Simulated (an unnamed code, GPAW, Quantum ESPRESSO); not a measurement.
# Monolayer MgCl2: surface electronic structure, part 5 of 9

Aim: the bands that angle-resolved photoemission would see on monolayer MgCl2, and the vacuum level.

unnamed code, Quantum ESPRESSO 7.5 and GPAW 26.7.0; DFT, LDA, plane-wave PAW, default files, scalar-relativistic (the session's first sound run).

So far. Step 4 (Layer-resolved bands, DOS and potential): The largest force component on a free atom is 0.048 eV/Å, a little over the usual target of 0.03 eV/Å.

## Step 7: Projected DOS and spectra

Level of this step: DFT, LDA, plane waves, ultrasoft GBRV pseudopotentials, scalar-relativistic (Quantum ESPRESSO).

projwfc.x splits the states by atom and shell, which the spectra need, since each shell has its own cross section.

The input, projwfc.in:

```
&projwfc
  prefix = 'pes'
  outdir = './tmp'
  filpdos = 'pes'
  ngauss = 0
  degauss = 0.00882
  DeltaE = 0.05
  Emin = -34.17
  Emax = 7.83
/
```

Run with:

```
> OMP_NUM_THREADS=1 mpirun -n 4 projwfc.x -in projwfc.in > projwfc.out
```

The program printed:

```text
[banner, memory and clock lines left out]
Program PROJWFC v.7.5 starts

          URL

     ./tmp/pes.save/

     IMPORTANT: XC functional enforced from input :
     Exchange-correlation= PZ
                           (   1   1   0   0   0   0   0)
     Any further DFT definition will be discarded
     Please, verify this is what you really want

     negative rho (up, down):  2.877E-02 0.000E+00

     Gaussian broadening (read from input): ngauss,degauss=   0    0.008820

     Calling projwave ....
     one sub-group per band group will be used

     linear algebra parallelized on   4 procs

  Problem Sizes
  natomwfc =           13
  nx       =            7
  nbnd     =           20
  nkstot   =           15
  npwx     =         1995
  nkb      =           55

     Atomic states used for projection
     (read from pseudopotential files):

     state #   1: atom   1 (Cl ), wfc  1 (l=0 m= 1)
     state #   2: atom   1 (Cl ), wfc  2 (l=1 m= 1)
     state #   3: atom   1 (Cl ), wfc  2 (l=1 m= 2)
     state #   4: atom   1 (Cl ), wfc  2 (l=1 m= 3)
     state #   5: atom   2 (Mg ), wfc  1 (l=0 m= 1)
     state #   6: atom   2 (Mg ), wfc  2 (l=1 m= 1)
     state #   7: atom   2 (Mg ), wfc  2 (l=1 m= 2)
     state #   8: atom   2 (Mg ), wfc  2 (l=1 m= 3)
     state #   9: atom   2 (Mg ), wfc  3 (l=0 m= 1)
     state #  10: atom   3 (Cl ), wfc  1 (l=0 m= 1)
     state #  11: atom   3 (Cl ), wfc  2 (l=1 m= 1)
     state #  12: atom   3 (Cl ), wfc  2 (l=1 m= 2)
     state #  13: atom   3 (Cl ), wfc  2 (l=1 m= 3)

 k =   0.0000000000  0.0000000000  0.0000000000
==== e(   1) =   -78.27850 eV ====
     psi = 0.997*[#   5]+0.001*[#   2]+0.001*[#  11]
    |psi|^2 = 1.000
==== e(   2) =   -45.73691 eV ====
     psi = 0.999*[#   6]
    |psi|^2 = 1.000
==== e(   3) =   -45.70721 eV ====
     psi = 0.499*[#   7]+0.499*[#   8]
    |psi|^2 = 1.000
==== e(   4) =   -45.70721 eV ====
     psi = 0.499*[#   7]+0.499*[#   8]
    |psi|^2 = 1.000
==== e(   5) =   -18.73634 eV ====
     psi = 0.403*[#   1]+0.403*[#  10]+0.187*[#   9]+0.002*[#   2]+0.002*[#  11]

    |psi|^2 = 0.999
==== e(   6) =   -18.29505 eV ====
     psi = 0.498*[#   1]+0.498*[#  10]
    |psi|^2 = 0.997
==== e(   7) =    -7.53516 eV ====
     psi = 0.436*[#   2]+0.436*[#  11]+0.079*[#   9]+0.020*[#   1]+0.020*[#  10]
          +0.002*[#   5]
    |psi|^2 = 0.994
==== e(   8) =    -7.13114 eV ====
     psi = 0.459*[#   3]+0.459*[#  13]+0.030*[#   4]+0.030*[#  12]
    |psi|^2 = 0.981
==== e(   9) =    -7.13114 eV ====
     psi = 0.459*[#   3]+0.459*[#  13]+0.030*[#   4]+0.030*[#  12]
    |psi|^2 = 0.981
==== e(  10) =    -6.39272 eV ====
     psi = 0.494*[#   2]+0.494*[#  11]
    |psi|^2 = 0.988
==== e(  11) =    -5.82780 eV ====
     psi = 0.465*[#   4]+0.465*[#  12]+0.032*[#   3]+0.032*[#  13]
    |psi|^2 = 0.994
==== e(  12) =    -5.82780 eV ====
     psi = 0.465*[#   4]+0.465*[#  12]+0.032*[#   3]+0.032*[#  13]
    |psi|^2 = 0.994
==== e(  13) =    -0.57876 eV ====
     psi = 0.683*[#   9]+0.071*[#   1]+0.071*[#  10]+0.050*[#   2]+0.050*[#  11]

    |psi|^2 = 0.924
==== e(  14) =     0.54348 eV ====
     psi = 0.003*[#   2]+0.003*[#  11]
    |psi|^2 = 0.007
==== e(  15) =     2.17838 eV ====
     psi = 0.008*[#   9]+0.001*[#   1]+0.001*[#  10]+0.001*[#   2]+0.001*[#  11]

    |psi|^2 = 0.013
==== e(  16) =     2.19631 eV ====

    |psi|^2 = 0.000
[...]
psi = 0.021*[#   9]+0.001*[#   1]+0.001*[#   2]+0.001*[#  10]+0.001*[#  11]

[...]
k =   0.0000000000  0.1250000000  0.0000000000
[...]
psi = 0.997*[#   5]+0.001*[#   2]+0.001*[#  11]
[...]
psi = 0.999*[#   6]
[...]
psi = 0.499*[#   7]+0.499*[#   8]
[...]
psi = 0.499*[#   7]+0.499*[#   8]
[...]
psi = 0.409*[#   1]+0.409*[#  10]+0.176*[#   9]+0.002*[#   2]+0.002*[#  11]

[...]
psi = 0.498*[#   1]+0.498*[#  10]
[...]
psi = 0.274*[#   2]+0.274*[#  11]+0.156*[#   3]+0.156*[#  13]+0.090*[#   9]
          +0.018*[#   1]+0.018*[#  10]+0.002*[#   5]
[...]
psi = 0.260*[#   3]+0.260*[#  13]+0.182*[#   2]+0.182*[#  11]+0.043*[#   4]
          +0.043*[#  12]+0.005*[#   9]+0.002*[#   1]+0.002*[#  10]
[...]
psi = 0.463*[#   3]+0.463*[#  13]+0.027*[#   4]+0.027*[#  12]
[...]
psi = 0.418*[#   2]+0.418*[#  11]+0.047*[#   3]+0.047*[#  13]+0.029*[#   4]
          +0.029*[#  12]
[...]
psi = 0.420*[#   4]+0.420*[#  12]+0.061*[#   2]+0.061*[#  11]+0.014*[#   3]
          +0.014*[#  13]+0.001*[#   9]
[...]
psi = 0.469*[#   4]+0.469*[#  12]+0.028*[#   3]+0.028*[#  13]
[...]
psi = 0.669*[#   9]+0.064*[#   1]+0.064*[#  10]+0.044*[#   2]+0.044*[#  11]
          +0.010*[#   3]+0.010*[#  13]+0.002*[#   4]+0.002*[#  12]
[...]
psi = 0.005*[#   9]+0.003*[#   2]+0.003*[#  11]
[...]
psi = 0.001*[#   9]
[...]
psi = 0.011*[#   9]+0.001*[#   1]+0.001*[#  10]+0.001*[#   2]+0.001*[#  11]

[...]
psi = 0.019*[#   9]+0.001*[#   2]+0.001*[#  11]+0.001*[#   1]+0.001*[#  10]

[...]
psi = 0.001*[#   4]+0.001*[#  12]
[...]
k =   0.0000000000  0.2500000000  0.0000000000
[...]
psi = 0.996*[#   5]
[...]
psi = 0.999*[#   6]
[...]
psi = 0.499*[#   7]+0.499*[#   8]
[...]
psi = 0.499*[#   7]+0.499*[#   8]
[...]
psi = 0.426*[#   1]+0.426*[#  10]+0.143*[#   9]+0.002*[#   2]+0.002*[#  11]

[...]
psi = 0.498*[#   1]+0.498*[#  10]
[...]
psi = 0.329*[#   3]+0.329*[#  13]+0.105*[#   9]+0.093*[#   2]+0.093*[#  11]
          +0.013*[#   1]+0.013*[#  10]+0.003*[#   4]+0.003*[#  12]+0.002*[#   5]

[...]
psi = 0.322*[#   2]+0.322*[#  11]+0.106*[#   4]+0.106*[#  12]+0.046*[#   3]
          +0.046*[#  13]+0.020*[#   9]+0.007*[#   1]+0.007*[#  10]
[...]
psi = 0.474*[#   3]+0.474*[#  13]+0.017*[#   4]+0.017*[#  12]
[...]
+0.079*[#  13]
[...]
psi = 0.268*[#   4]+0.268*[#  12]+0.229*[#   2]+0.229*[#  11]
[...]
psi = 0.480*[#   4]+0.480*[#  12]+0.017*[#   3]+0.017*[#  13]
[...]
+0.025*[#   3]+0.025*[#  13]+0.004*[#   4]+0.004*[#  12]
[...]
+0.003*[#   3]+0.003*[#  13]
[...]
+0.052*[#  13]+0.012*[#   9]+0.004*[#   1]+0.004*[#  10]
[...]
+0.033*[#  12]
[...]
+0.060*[#  12]+0.002*[#   9]+0.001*[#   1]+0.001*[#  10]
[...]
+0.010*[#  13]
[...]
+0.002*[#  13]
[...]
+0.019*[#   2]+0.019*[#  11]+0.002*[#   4]+0.002*[#  12]+0.001*[#   5]

[...]
+0.002*[#   1]+0.002*[#  10]+0.001*[#   4]+0.001*[#  12]
[...]
+0.002*[#   4]+0.002*[#  12]+0.002*[#   1]+0.002*[#  10]
[...]
+0.001*[#  10]+0.001*[#  11]
[...]
psi = 0.008*[#   9]+0.003*[#   3]+0.003*[#  13]
[...]
psi = 0.028*[#   9]+0.007*[#   3]+0.007*[#  13]
[...]
k =   0.1250000000 -0.5000000000  0.0000000000
[...]
psi = 0.995*[#   5]+0.002*[#   3]+0.002*[#  13]
[...]
psi = 0.999*[#   6]
[...]
+0.009*[#   1]+0.009*[#  10]+0.002*[#   5]
[...]
+0.002*[#  10]
[...]
+0.002*[#   1]+0.002*[#  10]
[...]
+0.014*[#   2]+0.014*[#  11]+0.001*[#   5]
[...]
+0.003*[#   1]+0.003*[#  10]
[...]
+0.002*[#   2]+0.002*[#  11]
[...]
psi = 0.002*[#   9]
[...]
k =   0.2500000000  0.2500000000  0.0000000000
[...]
psi = 0.999*[#   6]
[...]
+0.013*[#   1]+0.013*[#  10]+0.002*[#   5]
[...]
+0.021*[#  12]
[...]
+0.053*[#  13]+0.009*[#   9]+0.004*[#   1]+0.004*[#  10]
[...]
+0.092*[#  13]
[...]
+0.019*[#  13]
[...]
+0.024*[#   2]+0.024*[#  11]+0.004*[#   4]+0.004*[#  12]+0.001*[#   5]

[...]
+0.005*[#   2]+0.005*[#  11]
[...]
k =   0.2500000000  0.3750000000  0.0000000000
[...]
psi = 0.994*[#   5]+0.002*[#   3]+0.002*[#  13]
[...]
psi = 0.999*[#   6]
[...]
psi = 0.497*[#   1]+0.497*[#  10]+0.002*[#   9]
[...]
+0.009*[#   1]+0.009*[#  10]+0.002*[#   5]
[...]
+0.020*[#  12]+0.005*[#   9]
[...]
+0.039*[#  13]+0.003*[#   9]+0.003*[#   1]+0.003*[#  10]
[...]
+0.063*[#  12]+0.002*[#   9]+0.001*[#   1]+0.001*[#  10]
[...]
+0.013*[#  13]
[...]
+0.010*[#   1]+0.010*[#  10]+0.002*[#   4]+0.002*[#  12]+0.001*[#   5]

[...]
+0.002*[#  12]
[...]
+0.006*[#   2]+0.006*[#  11]+0.001*[#   5]
[...]
+0.002*[#   1]+0.002*[#  10]
[...]
psi = 0.012*[#   9]+0.002*[#   3]+0.002*[#  13]
[...]
psi = 0.023*[#   9]+0.002*[#   3]+0.002*[#  13]
[...]
k =   0.2500000000 -0.5000000000  0.0000000000
[...]
psi = 0.994*[#   5]+0.002*[#   3]+0.002*[#  13]
[...]
psi = 0.998*[#   6]
[...]
+0.006*[#   1]+0.006*[#  10]+0.002*[#   5]
[...]
+0.002*[#  10]
[...]
+0.002*[#   1]+0.002*[#  10]
[...]
+0.004*[#   1]+0.004*[#  10]
[...]
+0.007*[#   2]+0.007*[#  11]+0.002*[#   5]
[...]
psi = 0.011*[#   9]+0.006*[#   3]+0.006*[#  13]
[...]
psi = 0.002*[#   9]
[...]
k =   0.3750000000  0.3750000000  0.0000000000
[...]
psi = 0.993*[#   5]+0.003*[#   3]+0.003*[#  13]
[...]
psi = 0.998*[#   6]
[...]
+0.005*[#   1]+0.005*[#  10]+0.003*[#   5]
[...]
+0.004*[#  12]+0.001*[#   6]
[...]
+0.005*[#  13]+0.002*[#   9]+0.002*[#   1]+0.002*[#  10]
[...]
+0.039*[#  13]+0.001*[#   1]+0.001*[#  10]
[...]
+0.011*[#  13]+0.001*[#   9]
[...]
+0.001*[#   1]+0.001*[#  10]
[...]
+0.006*[#   2]+0.006*[#  11]+0.003*[#   5]
[...]
psi = 0.065*[#   9]+0.006*[#   3]+0.006*[#  13]+0.001*[#   1]+0.001*[#  10]

[...]
k =   0.3750000000 -0.5000000000  0.0000000000
[...]
psi = 0.998*[#   6]
[...]
psi = 0.490*[#   1]+0.490*[#  10]+0.015*[#   9]+0.001*[#   2]+0.001*[#  11]

[...]
psi = 0.379*[#   3]+0.379*[#  13]+0.220*[#   9]+0.005*[#   2]+0.005*[#  11]
          +0.003*[#   5]+0.002*[#   1]+0.002*[#  10]
[...]
psi = 0.474*[#   3]+0.474*[#  13]+0.016*[#   2]+0.016*[#  11]+0.002*[#   6]

[...]
psi = 0.464*[#   2]+0.464*[#  11]+0.025*[#   3]+0.025*[#  13]+0.002*[#   1]
          +0.002*[#   9]+0.002*[#  10]
[...]
psi = 0.030*[#   9]+0.007*[#   2]+0.007*[#  11]+0.002*[#   3]+0.002*[#  13]

[...]
psi = 0.460*[#   9]+0.081*[#   3]+0.081*[#  13]+0.003*[#   2]+0.003*[#  11]
          +0.003*[#   1]+0.003*[#   5]+0.003*[#  10]
[...]
psi = 0.005*[#   4]+0.005*[#  12]
[...]
psi = 0.002*[#   9]
[...]
psi = 0.194*[#   9]+0.020*[#   3]+0.020*[#  13]+0.001*[#   1]+0.001*[#  10]

[...]
k =  -0.5000000000 -0.5000000000  0.0000000000
[...]
psi = 0.992*[#   5]+0.003*[#   3]+0.003*[#  13]+0.002*[#   9]
[...]
psi = 0.998*[#   6]
[...]
psi = 0.499*[#   7]+0.499*[#   8]
[...]
psi = 0.499*[#   7]+0.499*[#   8]
[...]
psi = 0.497*[#   1]+0.497*[#  10]+0.002*[#   2]+0.002*[#  11]
[...]
psi = 0.497*[#   1]+0.497*[#  10]+0.002*[#   2]+0.002*[#  11]
[...]
psi = 0.381*[#   3]+0.381*[#  13]+0.231*[#   9]+0.003*[#   5]
[...]
psi = 0.490*[#   3]+0.490*[#  13]+0.002*[#   6]
[...]
psi = 0.494*[#   4]+0.494*[#  12]
[...]
psi = 0.488*[#   2]+0.488*[#  11]+0.002*[#   1]+0.002*[#  10]
[...]
psi = 0.488*[#   2]+0.488*[#  11]+0.002*[#   1]+0.002*[#  10]
[...]
psi = 0.499*[#   4]+0.499*[#  12]
[...]
==== e(  13) =     1.20274 eV ====
     psi = 0.007*[#   2]+0.007*[#  11]
    |psi|^2 = 0.014
==== e(  14) =     1.20274 eV ====
     psi = 0.007*[#   2]+0.007*[#  11]
    |psi|^2 = 0.014
==== e(  15) =     2.76815 eV ====
     psi = 0.436*[#   9]+0.080*[#   3]+0.080*[#  13]+0.003*[#   5]
    |psi|^2 = 0.600
==== e(  16) =     3.92654 eV ====
     psi = 0.005*[#   4]+0.005*[#  12]
    |psi|^2 = 0.010
==== e(  17) =     5.00898 eV ====

    |psi|^2 = 0.001
==== e(  18) =     5.73071 eV ====
     psi = 0.284*[#   9]+0.031*[#   3]+0.031*[#  13]+0.002*[#   5]
    |psi|^2 = 0.347
==== e(  19) =     5.90019 eV ====

    |psi|^2 = 0.000
==== e(  20) =     6.24948 eV ====

    |psi|^2 = 0.002

Lowdin Charges:

     Atom #   1: total charge =   7.6680, s =  1.9257,
     Atom #   1: total charge =   7.6680, p =  5.7423, pz=  1.9214, px=  1.8423, py=  1.9786,
     Atom #   2: total charge =   8.5131, s =  2.5133,
     Atom #   2: total charge =   8.5131, p =  5.9998, pz=  1.9999, px=  1.9999, py=  1.9999,
     Atom #   3: total charge =   7.6680, s =  1.9257,
     Atom #   3: total charge =   7.6680, p =  5.7423, pz=  1.9214, px=  1.9786, py=  1.8423,
     Spilling Parameter:   0.0063
```

Hardware: 4 MPI ranks of Intel Xeon Platinum 8488C (Sapphire Rapids), shared host.

Numbers from this step:

* gap from the DOS mesh: 5.186 eV
* share of occupied states in no projected shell: 0.0089 of the occupied states in the window

This run's widths, added to any smearing of the DOS itself: Gaussian 0.1 eV, Lorentzian 0.2 eV plus 0.05 an eV of depth. Table of intensity by binding energy, zero at the valence-band maximum; values in % of the maximum within 13 eV:

```csv
binding energy (eV),21.2 eV,40.8 eV,150 eV,1486.7 eV,5414.7 eV
-1.0,2.68,2.41,2.73,1.60,0.541
-0.5,6.97,6.08,7.02,3.99,1.23
0.0,70.5,59.9,70.4,39.1,11.2
0.5,80.2,68.4,80.1,44.5,12.8
1.0,59.6,51.4,59.7,33.4,9.82
1.5,93.6,81.7,94.1,53.0,16.0
2.0,33.6,31.3,34.3,20.2,6.82
2.5,25.5,26.5,26.6,16.5,6.20
3.0,16.6,17.8,17.4,10.8,4.09
3.5,3.45,3.68,3.66,2.37,0.977
4.0,1.64,1.85,1.80,1.25,0.596
4.5,1.02,1.26,1.18,0.904,0.495
5.0,0.714,1.00,0.879,0.755,0.470
5.5,0.532,0.875,0.714,0.693,0.481
6.0,0.414,0.822,0.621,0.681,0.516
6.5,0.332,0.819,0.571,0.707,0.575
7.0,0.273,0.858,0.554,0.767,0.658
7.5,0.229,0.941,0.566,0.864,0.773
8.0,0.194,1.07,0.607,1.01,0.932
8.5,0.167,1.28,0.684,1.22,1.16
9.0,0.146,1.59,0.813,1.54,1.48
9.5,0.128,2.07,1.02,2.03,1.98
10.0,0.113,2.86,1.37,2.82,2.78
10.5,0.101,4.26,2.01,4.23,4.19
11.0,0.0909,7.10,3.30,7.07,7.04
11.5,-,14.1,6.49,14.1,14.0
12.0,-,37.0,17.0,37.1,37.1
12.5,-,95.1,43.5,95.2,95.2
13.0,-,63.6,29.0,63.2,63.1
13.5,-,22.2,10.1,22.1,22.0
14.0,-,9.80,4.49,9.73,9.71
14.5,-,5.41,2.49,5.37,5.35
```

Spectra as before, but with a recipe of its own (widths, and in some runs the light), which changes peak heights and what is resolved: Gaussian 0.1 eV, Lorentzian 0.2 eV plus 0.05 times the binding energy, unpolarised light, analyser at 90°, emission 0° from the normal, Fermi edge at 20 K; some photon energies differ too.

(Continued in part 6 of 9.)

[Logs are printed without paths, hosts, clocks, repeated set-up lines and the standing remarks that a program may print on its own settings, such as how far it seeks lower states.]

[Hosts, paths, dates, database ids (printed as entryN), source tags and the programs' standing remarks are cut or masked in the printed files.]

[Maps of the electrostatic potential energy from the unnamed code leave out the sawtooth potential of an applied field or a dipole correction, so their vacuum need not be flat; work functions include it.]
